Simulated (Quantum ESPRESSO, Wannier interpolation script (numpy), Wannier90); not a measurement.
# Au: Hall response under strain, part 2 of 2

Aim: follow the Hall conductivities of Au as the cell is strained.

Quantum ESPRESSO and Wannier90; PBE, plane waves, spinors with spin–orbit coupling; Wannier interpolation.

So far. Step 6 (Berry-phase sums): On the meshes from coarse to fine the spin Hall component z:xy at 300 K reads 361, 361 and 361 (hbar/e) S/cm. The last step changes it by under 1 %, so at the Fermi energy the sum has settled for this model. Step 7 (SCF on spinors, Quantum ESPRESSO): The run, held to time reversal, converged; its Fermi energy lies at 21.09 eV on this program's zero.

The database entry behind the starting cell differs from later determinations by our own check (0.1 to 0.3 % short, probably kX units), so it need not match the best structure at ambient conditions.

### Step 9. Sums over the zone

Level of this step: Wannier interpolation of PBE plane-wave DFT on spinors with spin-orbit coupling, PseudoDojo norm-conserving fully relativistic potentials; rigid bands, intrinsic parts (Wannier interpolation script (numpy)).

The same sums are made on Wannier90's model.

The input, berry.in:

```
seed = w
model = wannier90
reduce_mesh = true
fermi_energy = 21.09378
temperature = 300
threads = 4
electrons = 11
meshes = 36 36 36  72 72 72  108 108 108
outer_window = 10.84 58.37
frozen_window = 10.84 24.09
broadening = 0.05
```

Launch:

```
$ python berry.py berry.in
```

What it wrote:

```text
Wannier interpolation of Berry-phase quantities

 bands 38, functions 18, k-points 216 (6 6 6), neighbours 12
 states in the outer window: 30 to 36; frozen: 10 to 12
 subspace: Omega_I = 13.9985 A^2 [...]; least singular value of the projections 1.68e-01; [...]; share on the trial orbitals 0.9957
 total spread 22.8337 A^2
   n      centre (A)                     spread (A^2)
   1    0.0000    0.0000    0.0000     1.6102
   2    0.0000    0.0000    0.0000     1.6102
   3    0.0000    0.0000    0.0000     1.9989
   4    0.0000    0.0000    0.0000     1.9989
   5    0.0000    0.0000    0.0000     1.9895
   6    0.0000    0.0000    0.0000     1.9895
[...]
sums are averaged over 32 operations of the point group (16 with time reversal)
 Fermi level of the model for 11 electrons at 300 K: 21.1053 eV (+12 meV from the typed one)
 model ready after 2 s

 anomalous Hall conductivity at the Fermi level (S/cm)
   mesh            T = 0: yz          zx          xy    |  T: yz          zx          xy       seconds   points summed
   36   36   36          0.0         0.0         0.0  |         0.0         0.0         0.0       3.0     46656
   72   72   72          0.0         0.0         0.0  |         0.0         0.0         0.0       2.3     35208
  108  108  108          0.0         0.0         0.0  |         0.0         0.0         0.0       6.6    103680
 mesh 36 36 36: spin Hall z:xy x:yz y:zx     357.7     360.0     359.7; orbital    -716.3    -826.5    -795.1; Nernst   0.000   0.000   0.000
 mesh 72 72 72: spin Hall z:xy x:yz y:zx     357.6     360.1     359.8; orbital    -716.5    -825.8    -795.5; Nernst   0.000   0.000   0.000
 mesh 108 108 108: spin Hall z:xy x:yz y:zx     357.3     360.2     359.9; orbital    -716.6    -826.1    -795.4; Nernst   0.000   0.000   0.000
 largest part removed by the averaging on the shifted mesh 36 36 36 (noise of model and mesh): ahc 0, shc 1, ohc 3

 at the Fermi level, T = 300 K: states below 11.000, density of states 0.294 /eV a cell
[...]
plasma energies xx yy zz (eV):    8.817    8.817    8.724
[...]
spin Hall conductivity ((hbar/e) S/cm); rows current, columns field
   x         0.0        0.0        0.0
             0.0        0.0      360.2
             0.0     -359.9        0.0
   y         0.0        0.0     -360.2
             0.0        0.0        0.0
           359.9        0.0        0.0
   z         0.0      357.3        0.0
          -357.3        0.0        0.0
             0.0        0.0        0.0
 orbital (atom-centred) Hall conductivity ((hbar/e) S/cm); rows current, columns field
   x         0.0        0.0        0.0
             0.0        0.0     -826.1
             0.0      795.4        0.0
   y         0.0        0.0      826.1
             0.0        0.0        0.0
          -795.4        0.0        0.0
   z         0.0     -716.6        0.0
           716.6        0.0        0.0
             0.0        0.0        0.0
[...]
done after 14 s
```

The job ended after 15 s (4 threads of AMD EPYC 9R45, shared host; peak memory 0.33 GiB).

The model follows the run's bands within 1.5 eV of the Fermi energy to 26 meV r.m.s. and 62 meV at worst, inside the 50 and 400 meV that were set as limits.

On the meshes from coarse to fine the spin Hall component z:xy at 300 K reads 358, 358 and 357 (hbar/e) S/cm. The last step changes it by under 1 %, so at the Fermi energy the sum has settled for this model.

### Step 10. The other members

The remaining members follow the same steps, on meshes that follow the cell. Their meshes and the values on the three meshes of the zone sum are listed; a run whose values don't stand shows the reason.

| run | SCF mesh | Wannier mesh | finest sum | spin Hall value on the three meshes |
| --- | --- | --- | --- | --- |
| axial strain -0.020 | 9×9×9 | 6×6×6 | 108×108×108 | 359, 359, 359 |
| axial strain +0.020 | 9×9×9 | 6×6×6 | 108×108×108 | 360, 360, 360 |
| axial strain +0.040 | 9×9×9 | 6×6×6 | 108×108×108 | 362, 362, 362 |

### Step 11. Side by side

| run | spin Hall conductivity ((hbar/e) S/cm) | miss along the path near the Fermi energy, r.m.s. (eV) |
| --- | --- | --- |
| unstrained | 361 | 0.0207 |
| axial strain -0.040 | 357 | 0.0255 |
| axial strain -0.020 | 359 | 0.0284 |
| axial strain +0.020 | 360 | 0.0204 |
| axial strain +0.040 | 362 | 0.0229 |

The runs together, line z:xy. Table of spin Hall conductivity, z:xy by shift of the Fermi energy, zero at the neutral filling; values in (hbar/e) S/cm:

| shift of the Fermi energy (eV) | unstrained | axial strain -0.040 | axial strain -0.020 | axial strain +0.020 | axial strain +0.040 |
| --- | --- | --- | --- | --- | --- |
| -1.50 | 1207 | 1215 | 1208 | 1195 | 1164 |
| -1.40 | 1048 | 1050 | 1052 | 1042 | 1051 |
| -1.25 | 874 | 878 | 879 | 862 | 869 |
| -1.15 | 789 | 794 | 795 | 778 | 776 |
| -1.00 | 693 | 696 | 697 | 684 | 682 |
| -0.90 | 640 | 642 | 644 | 632 | 630 |
| -0.80 | 593 | 595 | 596 | 587 | 585 |
| -0.65 | 533 | 533 | 534 | 528 | 526 |
| -0.55 | 498 | 497 | 499 | 494 | 493 |
| -0.40 | 452 | 450 | 452 | 449 | 449 |
| -0.30 | 426 | 423 | 425 | 424 | 424 |
| -0.20 | 402 | 399 | 401 | 400 | 401 |
| -0.05 | 370 | 367 | 369 | 370 | 371 |
| 0.00 | 361 | 357 | 359 | 360 | 362 |
| 0.05 | 352 | 348 | 350 | 352 | 354 |
| 0.20 | 327 | 323 | 326 | 328 | 331 |
| 0.30 | 313 | 308 | 311 | 314 | 317 |
| 0.40 | 300 | 295 | 297 | 302 | 304 |
| 0.55 | 282 | 277 | 279 | 286 | 286 |
| 0.65 | 272 | 267 | 269 | 275 | 274 |
| 0.80 | 259 | 254 | 255 | 261 | 259 |
| 0.90 | 251 | 246 | 248 | 252 | 249 |
| 1.00 | 244 | 240 | 241 | 243 | 240 |
| 1.15 | 234 | 233 | 234 | 232 | 228 |
| 1.25 | 229 | 229 | 230 | 226 | 220 |
| 1.40 | 223 | 226 | 225 | 218 | 211 |
| 1.50 | 219 | 225 | 223 | 214 | 205 |

The three components z:xy, x:yz and y:zx, in (ħ/e) S/cm:

| run | z:xy | x:yz | y:zx |
| --- | --- | --- | --- |
| unstrained | 361 | 361 | 361 |
| axial strain -0.040 | 357 | 360 | 360 |
| axial strain -0.020 | 359 | 360 | 360 |
| axial strain +0.020 | 360 | 359 | 359 |
| axial strain +0.040 | 362 | 356 | 357 |

### Step 12. A fit, tried on a run left out

If no state crosses the Fermi energy abruptly, the value should move smoothly with the strain ε, and a parabola σ = c0 + c1 ε + c2 ε² should hold the slope and its change. Runs flagged as in doubt, or whose last mesh step exceeds 10 %, are not used. The run “axial strain -0.020” is left out of the fit.

| ε | computed ((hbar/e) S/cm) | fit | residual |
| --- | --- | --- | --- |
| -0.040 | 357 | 357 | 0 |
| 0.000 | 361 | 360 | 1 |
| 0.020 | 360 | 361 | -1 |
| 0.040 | 362 | 362 | 0 |

Least squares gives c0 = 360.2, c1 = 55.68 and c2 = -511.4 (hbar/e) S/cm, with an r.m.s. residual of 0.72. At ε = -0.020 the fit gives (360.2) + (55.68) × (-0.020) + (-511.4) × (-0.020)² = 359, and the run left out has 359.

### Step 13. What came out

```
spin Hall conductivity z:xy, unstrained          : 361 (hbar/e) S/cm
spin Hall conductivity z:xy, axial strain -0.040 : 357 (hbar/e) S/cm
spin Hall conductivity z:xy, axial strain -0.020 : 359 (hbar/e) S/cm
spin Hall conductivity z:xy, axial strain +0.020 : 360 (hbar/e) S/cm
spin Hall conductivity z:xy, axial strain +0.040 : 362 (hbar/e) S/cm
```

What this shows: The component that moves most, z:xy, spans 357 to 362 (ħ/e) S/cm over the 5 runs whose values stand. The residuals aren't small against the spread, which can be noise of the meshes and models or real steps; the runs don't tell which. The fit misses the run left out by 0 (hbar/e) S/cm, against a spread of 5 over the series. All runs share the errors of the recipe, which such a test can't show. Axial strain changes the main axis by the stated share at fixed volume. Only the intrinsic part is computed; wherever there are carriers, scattering adds side-jump and skew parts of either sign.

[Logs and program files are shortened in this print: banners, set-up blocks, solver, clock and traceback lines can be left out without a mark of their own.]

[Logs are printed without paths, hosts, clocks, repeated set-up lines and the standing remarks that a program may print on its own settings, such as how far it seeks lower states.]

[Hosts, paths, dates, database ids (printed as entryN), source tags and the programs' standing remarks are cut or masked in the printed files.]

[Where a cell is said to come from a database of computed structures, the database is the Materials Project.]

[Lattice constants of own cells that a recipe calls measured were typed without a cited source.]

[This study's Quantum ESPRESSO runs used version 7.5.]
